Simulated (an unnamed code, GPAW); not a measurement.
**WSeS (model structure) sheet: optical absorption**

Wanted: the polarisability per area and the absorbance of a WSeS (model structure) sheet. The cell was made here by substitution or stacking, whether or not such a phase is known. The cell is first relaxed with the unnamed code.

Main program and level: GPAW 26.7.0; DFT, RPBE, plane-wave PAW (GPAW data sets), scalar-relativistic, RPA, optical limit.

Report form: the programs' logs are mostly left out.

## Step 1: Set-up

The cell holds 3 atoms: 1 W, 1 Se and 1 S. Its edges and angles: a = 3.273 Å, b = 3.273 Å, c = 30.288 Å, α = 90.0°, β = 90.0°, γ = 60.0°. The S of the upper face replaced by Se in a single layer of WS2. Vacuum lies along c. The height across the vacuum is the one that the program set for its solve, not the one typed.

## Step 2: Relaxation

The structure was built or cut out here, so it is relaxed before any spectrum is computed.

This step: DFT, RPBE, plane-wave PAW, default files, scalar-relativistic, relaxation (unnamed code).

input.yaml

```yaml
crystal:
  lattice:
    - [3.2726048412, 0.0, 0.0]
    - [1.6363024206, 2.834158929, 0.0]
    - [0.0, 0.0, 19.130357]
  atoms:
    - { symbol: W, position: [0.3333333333, 0.3333333333, 0.4989817] }
    - { symbol: Se, position: [0.0, 0.0, 0.58478563] }
    - { symbol: S, position: [0.0, 0.0, 0.41521437] }
  periodic: [true, true, false]
kpoints:
  mp_grid: { grid: [8, 8, 1] }
scf:
  occupations: { method: fermi_dirac, width: 0.05 }
hamiltonian:
  xc: rpbe
output:
  forces: true
  stress: true
relax:
  f_tol: 0.02
  max_steps: 50
  cell: {}
```

Started as:

```bash
dft run input.yaml --threads 1 --pin off --max-ram 4096MiB --backend cpu --events-out ev --progress --plain --runs-dir out
```

It took 30 s on 1 thread of Arm Neoverse V2, shared host; peak memory 0.45 GiB.

With the open boundary the program solves in a cell lengthened to 30.3 Å along the normal; volumes below are of that cell.

Relaxation path:

| step | energy less that of the first step (eV) | largest force component (eV/Å) | volume (Å³) |
| --- | --- | --- | --- |
| 1 | 0.0000 | 2.0027 | 280.92 |
| 2 | -0.0379 | 1.2122 | 282.45 |
| 3 | -0.0686 | 0.0678 | 282.56 |
| 4 | -0.0689 | 0.0275 | 281.47 |
| 5 | -0.0689 | 0.0064 | 281.78 |
| 6* | -0.0690 | 0.0063 | 281.78 |

Relaxation steps marked * repeat the geometry before them on a plane-wave basis chosen anew for their cell, so energy and pressure can jump there.

The run keeps the 6 symmetry operations that it works with, so distortions that break them were not tested.

| cell as run | before | after | change |
| --- | --- | --- | --- |
| a (Å) | 3.273 | 3.278 | +0.2 % |
| b (Å) | 3.273 | 3.278 | +0.2 % |

The atoms that moved most (Å, along periodic axes as changes of fractional coordinates times the final cell, across vacuum about the mean position):

| atom | dx | dy | dz | length |
| --- | --- | --- | --- | --- |
| W1 | 0.000 | 0.000 | -0.046 | 0.046 |
| Se2 | 0.000 | 0.000 | 0.027 | 0.027 |
| S3 | 0.000 | 0.000 | 0.019 | 0.019 |

The relaxed structure:

```xyz
3
Lattice="3.2776 0.0000 0.0000 1.6388 2.8385 0.0000 0.0000 0.0000 30.2879" Properties=species:S:1:pos:R:3
W     1.6388    0.9462    9.5001
Se    0.0000    0.0000   11.2138
S     0.0000    0.0000    7.9621
```

The relaxation ends with a largest force component of 0.0063 eV/Å.

## Step 3: Ground state

The self-consistent density comes first; it also tells whether there is a gap, which decides the occupations and the need for a Drude term.

This step: DFT, RPBE, plane-wave PAW (GPAW data sets), scalar-relativistic, ground state (GPAW 26.7.0).

The cell differs from the one that the last finished run ended in (c 30.288 → 19.130 Å).

gs.py

```python
from ase import Atoms
from ase.dft.bandgap import bandgap
from gpaw import GPAW, PW, FermiDirac

atoms = Atoms(['W', 'Se', 'S'],
              cell=[[3.277588124466, 0.000000000029, 0.000000000000],
                    [1.638794062208, 2.838474578944, 0.000000000000],
                    [0.000000000000, 0.000000000000, 19.130357000000]],
              scaled_positions=[[0.333333333333, 0.333333333333, 0.495409514700],
                                [1.000000000000, 0.000000000000, 0.584989728300],
                                [1.000000000000, 0.000000000000, 0.415010271700]],
              pbc=[True, True, False])
atoms.calc = GPAW(mode=PW(450), xc='RPBE', kpts={'size': (8, 8, 1), 'gamma': True},
                  occupations=FermiDirac(0.05), maxiter=150, txt='gs.txt')
print('energy (eV)', atoms.get_potential_energy())
print('Fermi level (eV)', atoms.calc.get_fermi_level())
print('valence electrons', atoms.calc.get_number_of_electrons())
print('gap (eV)', bandgap(atoms.calc, output=None)[0])
print('direct gap (eV)', bandgap(atoms.calc, direct=True, output=None)[0])
atoms.calc.write('gs.gpw')
```

Started as:

```bash
OMP_NUM_THREADS=1 python gs.py
```

This step gave:

```
energy                 : -20.02 eV
Fermi energy           : -0.07291 eV
gap on the k-mesh      : 1.865 eV
direct gap on the mesh : 1.999 eV
electrons              : 26
```

There is a gap, 1.87 eV on this mesh (points off the mesh can give less), so no carriers' term is needed.

## Step 4: Bands for the response

At the fixed density, many empty bands are solved on the mesh of the response, since the spectrum sums over them.

This step: DFT, RPBE, plane-wave PAW (GPAW data sets), scalar-relativistic, bands at fixed density (GPAW 26.7.0).

nscf.py

```python
from ase.dft.bandgap import bandgap
from gpaw import GPAW, FermiDirac

calc = GPAW('gs.gpw').fixed_density(kpts={'size': (24, 24, 1), 'gamma': True}, nbands=52, convergence={'bands': 46},
                                    occupations=FermiDirac(0.001), txt='nscf.txt')
print('gap (eV)', bandgap(calc, output=None)[0])
print('direct gap (eV)', bandgap(calc, direct=True, output=None)[0])
print('top band over the Fermi level (eV)', min(calc.get_eigenvalues(kpt=k)[45] for k in range(len(calc.get_ibz_k_points()))) - calc.get_fermi_level())
calc.write('full.gpw', mode='all')
```

Started as:

```bash
OMP_NUM_THREADS=1 python nscf.py
```

This step gave:

| Property | Result |
| --- | --- |
| gap on the k-mesh | 1.618 eV |
| direct gap on the mesh | 1.618 eV |

## Step 5: Dielectric function, RPA

Transitions between filled and empty bands, summed over the zone, give the optical response, so mesh, band count and broadening shape it.

The induced potential is part of this response.

This step: DFT, RPBE, plane-wave PAW (GPAW data sets), scalar-relativistic, RPA, optical limit (GPAW 26.7.0).

df.py

```python
from gpaw.response.df import DielectricFunction

df = DielectricFunction('full.gpw', frequencies={'type': 'nonlinear', 'domega0': 0.03, 'omega2': 8},
                        ecut=50,
                        eta=0.1,
                        nbands=46,
                        truncation='2D',
                        txt='df.txt')
for direction in ['x', 'z']:
    df.get_polarizability(xc='RPA', direction=direction, filename=f'df_{direction}.csv')
```

Started as:

```bash
OMP_NUM_THREADS=1 python df.py
```

This step gave:

* static polarisability along x: 6.088 Å
* strongest absorbance peak: 4.007 eV
* peak absorbance: 17.23 %

Some rows of df_x.csv (energy; Re and Im without local fields; Re and Im with them):

```text
0.000000, 6.481074, -0.000000, 6.087873, -0.000000
0.460735, 6.614795, 0.060628, 6.208134, 0.054408
0.943989, 7.120194, 0.163962, 6.658853, 0.145101
1.451455, 8.637583, 0.670394, 7.977642, 0.567244
1.984998, 9.051590, 2.972537, 8.415904, 2.464067
2.546682, 9.677248, 8.373627, 10.042363, 6.442682
3.138794, 2.890278, 7.906640, 3.307812, 9.404934
3.763875, 3.602284, 6.742117, 2.839916, 6.830309
4.424758, -0.143412, 6.618540, -0.506876, 6.464301
5.124608, 0.457217, 5.524176, -0.070395, 4.968996
5.866977, -0.849702, 4.519976, -0.807835, 4.041561
6.655862, -1.618525, 3.745629, -1.417579, 3.614650
7.495775, -1.263715, 2.209788, -1.269386, 2.069937
8.391833, -1.046288, 1.795410, -1.115792, 1.730654
9.349861, -0.522990, 1.958908, -0.689804, 1.702163
10.376517, -0.652040, 2.076279, -0.730930, 1.699266
11.479449, -1.108448, 1.915029, -0.961220, 1.546902
12.667487, -1.282894, 1.426376, -1.004810, 1.172696
13.950874, -1.080642, 0.989230, -0.845961, 0.778219
15.341572, -1.038334, 0.636674, -0.852240, 0.568271
16.853625, -0.994299, 0.516208, -0.697318, 0.392872
```

The absorbance of the free sheet, E ∥ x has structure finer than the step of the table below, so its rows give means over 0.5 eV, whole bins alone (the curve runs from 0 to 17.1 eV). Peaks (eV: height): 3.02: 16.9, 4.02: 17.2, 6.44: 14.6, 10.95: 11.1.

Values under the direct gap are tails of Lorentzian lines. Table of absorbance of the free sheet, E ∥ x by photon energy; means over each step:

| photon energy (eV) | absorbance of the free sheet, E ∥ x (%) |
| --- | --- |
| 0.5 | 0.0214 |
| 1.0 | 0.113 |
| 1.5 | 0.997 |
| 2.0 | 3.23 |
| 2.5 | 8.06 |
| 3.0 | 15.4 |
| 3.5 | 14.2 |
| 4.0 | 16.1 |
| 4.5 | 14.3 |
| 5.0 | 12.7 |
| 5.5 | 13.2 |
| 6.0 | 12.8 |
| 6.5 | 13.9 |
| 7.0 | 12.7 |
| 7.5 | 8.81 |
| 8.0 | 9.36 |
| 8.5 | 8.24 |
| 9.0 | 9.01 |
| 9.5 | 9.52 |
| 10.0 | 9.68 |
| 10.5 | 10.1 |
| 11.0 | 10.7 |
| 11.5 | 9.87 |
| 12.0 | 9.03 |
| 12.5 | 8.60 |
| 13.0 | 8.11 |
| 13.5 | 6.74 |
| 14.0 | 6.71 |
| 14.5 | 6.76 |
| 15.0 | 5.91 |
| 15.5 | 5.60 |
| 16.0 | 4.98 |
| 16.5 | 4.38 |

The Im polarisability per area has structure finer than the step of the table below, so its rows give means over 0.5 eV, whole bins alone (the curve runs from 0 to 17.1 eV). Peaks (eV: height): E ∥ x 3.02: 10.7, 3.98: 8.30; E ∥ z 9.82: 0.0983, 16.75: 0.248.

Values under the direct gap are tails of Lorentzian lines. The Im polarisability per area by photon energy; means over each step:

| photon energy (eV) | E ∥ x (Å) | E ∥ z (Å) |
| --- | --- | --- |
| 0.5 | 0.0613 | 1.6e-4 |
| 1.0 | 0.171 | 3.2e-4 |
| 1.5 | 0.999 | 5.2e-4 |
| 2.0 | 2.62 | 8.0e-4 |
| 2.5 | 5.51 | 0.00184 |
| 3.0 | 9.62 | 0.00503 |
| 3.5 | 7.53 | 0.00996 |
| 4.0 | 7.63 | 0.0119 |
| 4.5 | 5.90 | 0.0143 |
| 5.0 | 4.59 | 0.0264 |
| 5.5 | 4.35 | 0.0377 |
| 6.0 | 3.85 | 0.0384 |
| 6.5 | 3.93 | 0.0447 |
| 7.0 | 3.30 | 0.0525 |
| 7.5 | 2.03 | 0.0619 |
| 8.0 | 2.03 | 0.0717 |
| 8.5 | 1.67 | 0.0739 |
| 9.0 | 1.73 | 0.0848 |
| 9.5 | 1.75 | 0.0787 |
| 10.0 | 1.69 | 0.0927 |
| 10.5 | 1.68 | 0.0746 |
| 11.0 | 1.71 | 0.0986 |
| 11.5 | 1.50 | 0.126 |
| 12.0 | 1.31 | 0.126 |
| 12.5 | 1.19 | 0.115 |
| 13.0 | 1.07 | 0.134 |
| 13.5 | 0.845 | 0.162 |
| 14.0 | 0.809 | 0.161 |
| 14.5 | 0.789 | 0.160 |
| 15.0 | 0.660 | 0.180 |
| 15.5 | 0.602 | 0.179 |
| 16.0 | 0.516 | 0.198 |
| 16.5 | 0.437 | 0.222 |

Re polarisability per area against photon energy:

| photon energy (eV) | E ∥ x (Å) | E ∥ z (Å) |
| --- | --- | --- |
| 0 | 6.09 | 0.390 |
| 1 | 6.74 | 0.392 |
| 2 | 8.43 | 0.397 |
| 3 | 5.59 | 0.407 |
| 4 | 1.06 | 0.415 |
| 5 | -0.0389 | 0.439 |
| 6 | -0.843 | 0.435 |
| 7 | -2.01 | 0.443 |
| 8 | -1.01 | 0.456 |
| 9 | -0.579 | 0.450 |
| 10 | -0.722 | 0.450 |
| 11 | -0.939 | 0.493 |
| 12 | -1.07 | 0.485 |
| 13 | -1.09 | 0.528 |
| 14 | -0.833 | 0.501 |
| 15 | -0.892 | 0.532 |
| 16 | -0.837 | 0.578 |
| 17 | -0.654 | 0.611 |

## Step 6: Outcome

- static polarisability along x: 6.09 Å
- strongest absorbance peak: 4.01 eV
- peak absorbance: 17.2 %

At this level (RPBE, RPA) the WSeS sheet has a static in-plane polarisability of 6.09 Å and absorbs 3.7 % of green light at normal incidence. In the base run the highest peak of the absorbance is 17.2 % of normally incident light, at 4.01 eV (E ∥ x, up to 17 eV). On the mesh the gap is 1.62 eV and the least direct gap 1.62 eV. Excitons and phonon-assisted transitions are missing; RPBE gaps are as a rule too small, which pulls the onset down and the polarisability up. Spin-orbit coupling is left out although heavy atoms are present. The sum runs over mesh points, so small or evenly spaced maxima can still be ripples of the mesh. The curves end at 17 eV, about where the summed bands run out. GPAW gives the polarisability directly, with the Coulomb interaction cut off across the sheet. In this version of GPAW the matrix elements of the optical limit are incomplete, which can lower ε − 1 by up to a tenth where first-row anions or d states rule, and shift it by more in d metals.

[Machine, clock and banner lines and Python warnings are left out of the logs.]

[Logs are printed without paths, hosts, clocks, repeated set-up lines and the standing remarks that a program may print on its own settings, such as how far it seeks lower states.]

[Hosts, paths, dates, database ids (printed as entryN), source tags and the programs' standing remarks are cut or masked in the printed files.]
